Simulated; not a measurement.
# Cost against accuracy in the optics of MnS (model structure)

Settings are changed, step by step, from a base run on MnS (model structure). The structure is a model built here, which may or may not match a known phase.

Main program and level: unnamed code; DFT, PBE+U, plane-wave PAW, default files, scalar-relativistic, independent-particle optical response without local fields.

In doubt: warnings of the run leave room for a lower electronic state, so energies may not be the lowest and differences between runs may mislead.

## Step 1: Set-up

The cell holds 4 atoms: 2 Mn and 2 S. Cell: a = 3.425 Å, b = 3.425 Å, c = 29.713 Å, α = 90.0°, β = 90.0°, γ = 90.0°. All Se replaced by S in a single layer of MnSe. Vacuum lies along c. The height across the vacuum is the one that the program set for its solve, not the one typed.

## Step 2: Relaxation

The structure was built or cut out here, so it is relaxed before any spectrum is computed.

This step: DFT, PBE+U, plane-wave PAW, default files, scalar-relativistic, relaxation.

The input, input.yaml:

```yaml
crystal:
  lattice:
    - [3.42495154, 0.0, 0.0]
    - [0.0, 3.42495154, 0.0]
    - [0.0, 0.0, 19.11921781]
  atoms:
    - { symbol: Mn, position: [0.0, 0.5, 0.5], spin: 4.0 }
    - { symbol: Mn, position: [0.5, 0.0, 0.5], spin: 4.0 }
    - { symbol: S, position: [0.0, 0.0, 0.42267903] }
    - { symbol: S, position: [0.5, 0.5, 0.57732097] }
  periodic: [true, true, false]
magnetization:
  spin_polarized: true
kpoints:
  mp_grid: { grid: [8, 8, 1] }
scf:
  occupations: { method: fermi_dirac, width: 0.05 }
hamiltonian:
  xc: pbe
  pseudopotentials: { kind: paw }
  hubbard: [{ species: Mn, l: d, u_eff: 3.9 }]
output:
  forces: true
  stress: true
relax:
  f_tol: 0.02
  max_steps: 50
  cell: {}
```

Launch:

```console
> dft run input.yaml --threads 4 --pin off --max-ram 8192MiB --backend cpu --events-out ev --progress --plain --runs-dir out
```

Numbers of over 12 decimals in the logs are rounded to 6 here.

The log of the run:

```text
[...]
cell:  # Å, volume = 595.0566 Å³
    - [4.475112, 0, 0.0]
    - [0, 4.475112, 0.0]
    - [0.0, 0.0, 29.713266]
  atoms:
    - { symbol: Mn, position: [0, 0.5, 0.321729] }
    - { symbol: Mn, position: [0.5, 0, 0.321729] }
    - { symbol: S, position: [0, 0, 0.282834] }
    - { symbol: S, position: [0.5, 0.5, 0.360623] }
[key lines of the parts left out:]
SCF converged after 6 iterations
Magnetization: 10.0000 μB (26.0000 up, 16.0000 down)
Free energy (F): -9601.605268 eV
Fermi energy:    -4.815841 eV
P = ½ c Tr σ = 0.0280 N/m
```

It took 83 s on 4 threads of Intel Xeon Platinum 8488C (Sapphire Rapids), shared host; peak memory 1.3 GiB.

With the open boundary the program solves in a cell lengthened to 29.7 Å along the normal; volumes below are of that cell.

The steps of the relaxation:

```csv
step,energy less that of the first step (eV),largest force component (eV/Å),volume (Å³)
1,0.0000,2.5264,348.55
2,-1.6500,1.8742,383.58
3,-3.0084,0.1582,420.03
4,-3.7291,0.0728,458.55
5,-4.0882,0.1156,497.37
6,-4.1474,0.0646,521.90
7,-4.1481,0.0177,520.79
8*,-4.3940,0.0305,520.79
9,-4.5108,0.0099,546.67
10,-4.5810,0.0557,584.87
11,-4.5837,0.0295,593.57
12,-4.5839,0.0056,595.06
13*,-4.5875,0.0051,595.06
13*,-4.5875,0.0051,595.06
```

Relaxation steps marked * repeat the geometry before them on a plane-wave basis chosen anew for their cell, so energy and pressure can jump there.

Forces are held to the 16 operations that the run works with; a distortion that breaks them can't arise in this run.

```csv
cell as run,before,after,change
a (Å),3.425,4.475,+30.7 %
b (Å),3.425,4.475,+30.7 %
```

The atoms that moved most (Å, along periodic axes as changes of fractional coordinates times the final cell, across vacuum about the mean position):

```csv
atom,dx,dy,dz,length
S3,0.000,0.000,0.323,0.323
S4,0.000,0.000,-0.323,0.323
```

Final coordinates:

```cif
data_structure
_symmetry_space_group_name_H-M 'P 1'
_symmetry_Int_Tables_number 1
_cell_length_a 4.4751
_cell_length_b 4.4751
_cell_length_c 29.7133
_cell_angle_alpha 90.000
_cell_angle_beta 90.000
_cell_angle_gamma 90.000
_cell_volume 595.06
loop_
_atom_site_label
_atom_site_type_symbol
_atom_site_fract_x
_atom_site_fract_y
_atom_site_fract_z
_atom_site_occupancy
Mn1 Mn 0.00000 0.50000 0.32173 1
Mn2 Mn 0.50000 0.00000 0.32173 1
S3 S 0.00000 0.00000 0.28283 1
S4 S 0.50000 0.50000 0.36062 1
```

The relaxation ends with a largest force component of 0.0051 eV/Å.

## Step 3: Spectrum

With the density converged, the vertical transitions are summed over the zone.

This step: DFT, PBE+U, plane-wave PAW, default files, scalar-relativistic, independent-particle optical response without local fields.

The input, input.yaml:

```yaml
crystal:
  lattice:
    - [4.4751122579, 0.0, 0.0]
    - [0.0, 4.4751122579, 0.0]
    - [0.0, 0.0, 17.31]
  atoms:
    - { symbol: Mn, position: [0.0, 0.5, 0.5], spin: 4.0 }
    - { symbol: Mn, position: [0.5, 0.0, 0.5], spin: 4.0 }
    - { symbol: S, position: [0.0, 0.0, 0.4332357867] }
    - { symbol: S, position: [0.5, 0.5, 0.5667642133] }
magnetization:
  spin_polarized: true
kpoints:
  mp_grid: { grid: [6, 6, 1] }
scf:
  occupations: { method: gaussian, width: 0.02 }
hamiltonian:
  xc: pbe
  pseudopotentials: { kind: paw }
  hubbard: [{ species: Mn, l: d, u_eff: 3.9 }]
output:
  optics:
    e_range: [0, 12]
    de: 0.05
    sigma: 0.15
    nscf_kmesh: { grid: [12, 12, 1] }
    bands: { spectra_wanted_up_to: 12 }
```

The log of the run:

```text
[...]
Crystal: 4 atoms, lattice volume = 346.661 Å³
Basis set: ecut = 420 eV, 6833 PW (Γ)
Bands: 30, of which v1, the nominal top of the filled ones, is band 21 counted from 1 (20 counted from 0)
[...]
k-points: 10 of 36
[...]
SCF 1 converged in 15 iterations: F = -9601.605176 eV  dr2 = 2.07e-12
[...]
SCF converged after 15 iterations
Magnetization: 10.0000 μB (26.0000 up, 16.0000 down)
[...]
Free energy (F): -9601.605176 eV
[...]
Fermi energy:    -1.662908 eV
[...]
(head of the table of spectra)
# eps_inf(xx yy zz) = 2.320589 2.320589 1.887813
# eps_inf_bands = all
# eps_inf_summed_bands(xx yy zz) = 2.295315 2.295315 1.861136
# eps_inf_completed(xx yy zz) = 2.320589 2.320589 1.887813
# k_sum = mesh_cells
# eps2_relative_error = 0.0005
# eps_inf_relative_error = 0.0041
# f_sum_n_eff(xx yy zz) = 20.463549 20.463549 20.191132 of n_electrons = 42.000000
# f_sum_n_eff_momentum_only(xx yy zz) = 18.066663 18.066663 17.791106
# n_bands = 72
# n_bands_set_by = photon_energy
# valid_up_to_ev = 16.607399
# evaluated_top_ev = 100.650000
# all_electron_strengths = true
# band_completion = completed
# lanczos_steps = 9
# wanted_up_to_ev = 12.000000
# change_inside_cells = 0.0004 (estimated)
```

The job ended after 53 s (4 threads; peak memory 2.1 GiB; 3.4 min of CPU time).

Numbers from this step:

```
magnetization                                         : 10.00 μB
absolute magnetization                                : 10.00 μB
site moments                                          : 4.423, 4.423, 0.07893, 0.07893 μB
static polarisability along x                         : 1.819 Å
onset (0.5 % absorbance, or the direct gap if higher) : 2.662 eV
strongest absorbance peak                             : 7.420 eV
peak absorbance                                       : 13.05 %
least direct gap on the mesh                          : 2.442 eV
bands summed                                          : 72
spectra valid up to                                   : 16.61 eV
program's estimate of the k-sum error in Im epsilon   : 0.05 %
electrons in the f-sum                                : 20.46
```

Absorbance of the free sheet, E ∥ x or y against photon energy; read off at these points:

photon energy (eV), absorbance of the free sheet, E ∥ x or y (%) and a bar:
```
    2.250        0.0 
    2.500        0.1 
    2.750        0.8 ##
    3.000        1.1 ##
    3.250        1.3 ###
    3.500        1.8 ####
    3.750        3.2 #######
    4.000        6.2 ##############
    4.250        5.9 #############
    4.500        7.6 ##################
    4.700        9.0 #####################
    4.750        8.9 #####################
    5.000        7.8 ##################
    5.250        7.1 ################
    5.500        7.3 #################
    5.750        8.9 ####################
    6.000       11.5 ##########################
    6.100       12.1 ############################
    6.250       11.1 ##########################
    6.500        7.9 ##################
    6.750        9.4 ######################
    7.000        9.8 #######################
    7.250       12.0 ############################
    7.400       13.0 ##############################
    7.500       12.8 #############################
    7.750       11.2 ##########################
    8.000       10.4 ########################
    8.250        9.5 ######################
    8.500        7.3 #################
    8.750        6.8 ################
    9.000        6.7 ###############
    9.250        5.7 #############
    9.500        6.2 ##############
    9.750        6.6 ###############
    9.850        6.7 ###############
   10.000        6.0 ##############
   10.250        5.3 ############
   10.500        5.4 ############
   10.750        3.7 #########
   11.000        3.2 #######
   11.250        3.6 ########
   11.500        3.5 ########
   11.750        3.7 #########
   12.000        3.2 #######
```

## Step 4: Scissors of 0.8 eV

A scissors shift moves all empty bands up rigidly, as a cheap stand-in for the quasiparticle correction.

input.yaml: that of step 3 with these lines changed.

```diff
@@ -25,2 +25,3 @@
     sigma: 0.15
+    scissors: 0.8
     nscf_kmesh: { grid: [12, 12, 1] }
```

The log of the run:

```text
[...]
Crystal: 4 atoms, lattice volume = 346.661 Å³
Basis set: ecut = 420 eV, 6833 PW (Γ)
Bands: 30, of which v1, the nominal top of the filled ones, is band 21 counted from 1 (20 counted from 0)
[...]
k-points: 10 of 36
[...]
SCF 1 converged in 15 iterations: F = -9601.605176 eV  dr2 = 2.07e-12
[...]
SCF converged after 15 iterations
Magnetization: 10.0000 μB (26.0000 up, 16.0000 down)
[...]
Free energy (F): -9601.605176 eV
[...]
Fermi energy:    -1.662908 eV
[...]
(head of the table of spectra)
# eps_inf(xx yy zz) = 2.160656 2.160656 1.797648
# eps_inf_bands = all
# eps_inf_summed_bands(xx yy zz) = 2.133958 2.133958 1.769418
# eps_inf_completed(xx yy zz) = 2.160656 2.160656 1.797648
# k_sum = mesh_cells
# eps2_relative_error = 0.0005
# eps_inf_relative_error = 0.0040
# f_sum_n_eff(xx yy zz) = 20.211949 20.211949 19.917553 of n_electrons = 42.000000
# f_sum_n_eff_momentum_only(xx yy zz) = 17.770369 17.770369 17.478601
# n_bands = 67
# n_bands_set_by = photon_energy
# valid_up_to_ev = 15.967908
# evaluated_top_ev = 100.250000
# all_electron_strengths = true
# band_completion = completed
# lanczos_steps = 10
# wanted_up_to_ev = 12.000000
# change_inside_cells = 0.0004 (estimated)
```

It took 52 s on 4 threads; peak memory 2.1 GiB; 3.4 min of CPU time.

Read-outs, printed or worked out from the files:

```
static polarisability along x                         : 1.599 Å
onset (0.5 % absorbance, or the direct gap if higher) : 3.431 eV
strongest absorbance peak                             : 8.218 eV
peak absorbance                                       : 14.24 %
least direct gap on the mesh                          : 3.242 eV
bands summed                                          : 67
spectra valid up to                                   : 15.97 eV
electrons in the f-sum                                : 20.21
```

The runs together. Table of absorbance of the free sheet by photon energy; read off at these points:

```csv
photon energy (eV),base run (%),scissors of 0.8 eV (%)
2.250,3.5e-5,0
2.500,0.0563,0
2.750,0.832,0
3.000,1.06,0
3.250,1.27,0.0257
3.500,1.78,0.847
3.750,3.20,1.34
4.000,6.23,1.49
4.250,5.85,2.05
4.500,7.62,3.13
4.700,9.01,6.92
4.750,8.94,7.38
5.000,7.85,6.70
5.250,7.12,8.39
5.500,7.27,10.4
5.750,8.85,8.93
6.000,11.5,8.45
6.100,12.1,7.85
6.250,11.1,7.93
6.500,7.88,9.52
6.750,9.36,12.3
6.900,9.66,13.5
7.000,9.81,13.0
7.250,12.0,9.06
7.400,13.0,9.09
7.500,12.8,9.97
7.750,11.2,10.7
8.000,10.4,12.7
8.200,10.1,14.2
8.250,9.55,14.2
8.500,7.28,12.5
8.750,6.77,11.2
9.000,6.70,10.9
9.250,5.73,8.15
9.500,6.21,7.45
9.750,6.62,7.27
9.850,6.67,7.13
10.000,5.95,6.42
10.250,5.27,6.43
10.500,5.38,7.09
10.750,3.74,6.78
11.000,3.17,5.55
11.250,3.63,6.02
11.500,3.52,4.27
11.750,3.73,3.39
12.000,3.20,3.86
```

The static polarisability goes from 1.82 to 1.60 Å, the least direct gap goes from 2.44 to 3.24 eV, the onset goes from 2.66 to 3.43 eV and the strongest peak goes from 7.42 to 8.22 eV, at about the same cost.

## Step 5: Results

* static polarisability along x: 1.82 Å
* onset (0.5 % absorbance, or the direct gap if higher): 2.66 eV
* strongest absorbance peak: 7.42 eV
* peak absorbance: 13.0 %

**Reading.** The static polarisability moves in “scissors of 0.8 eV” (-12 %). In the base run the highest peak of the absorbance is 13.0 % of normally incident light, at 7.42 eV (E ∥ x, up to 12 eV). Excitons and phonon-assisted transitions are missing, and so are local fields. In the base run ε includes the program's bounded estimate of what the bands above those summed add. The magnetic state comes from one start and need not be the lowest. In the base run the cell is 17.3 Å high, and the in-plane polarisability is (ε − 1) times that height over 4π; a run in another cell uses its own height.

[Logs are printed without paths, hosts, clocks, repeated set-up lines and the standing remarks that a program may print on its own settings, such as how far it seeks lower states.]

[Hosts, paths, dates, database ids (printed as entryN), source tags and the programs' standing remarks are cut or masked in the printed files.]
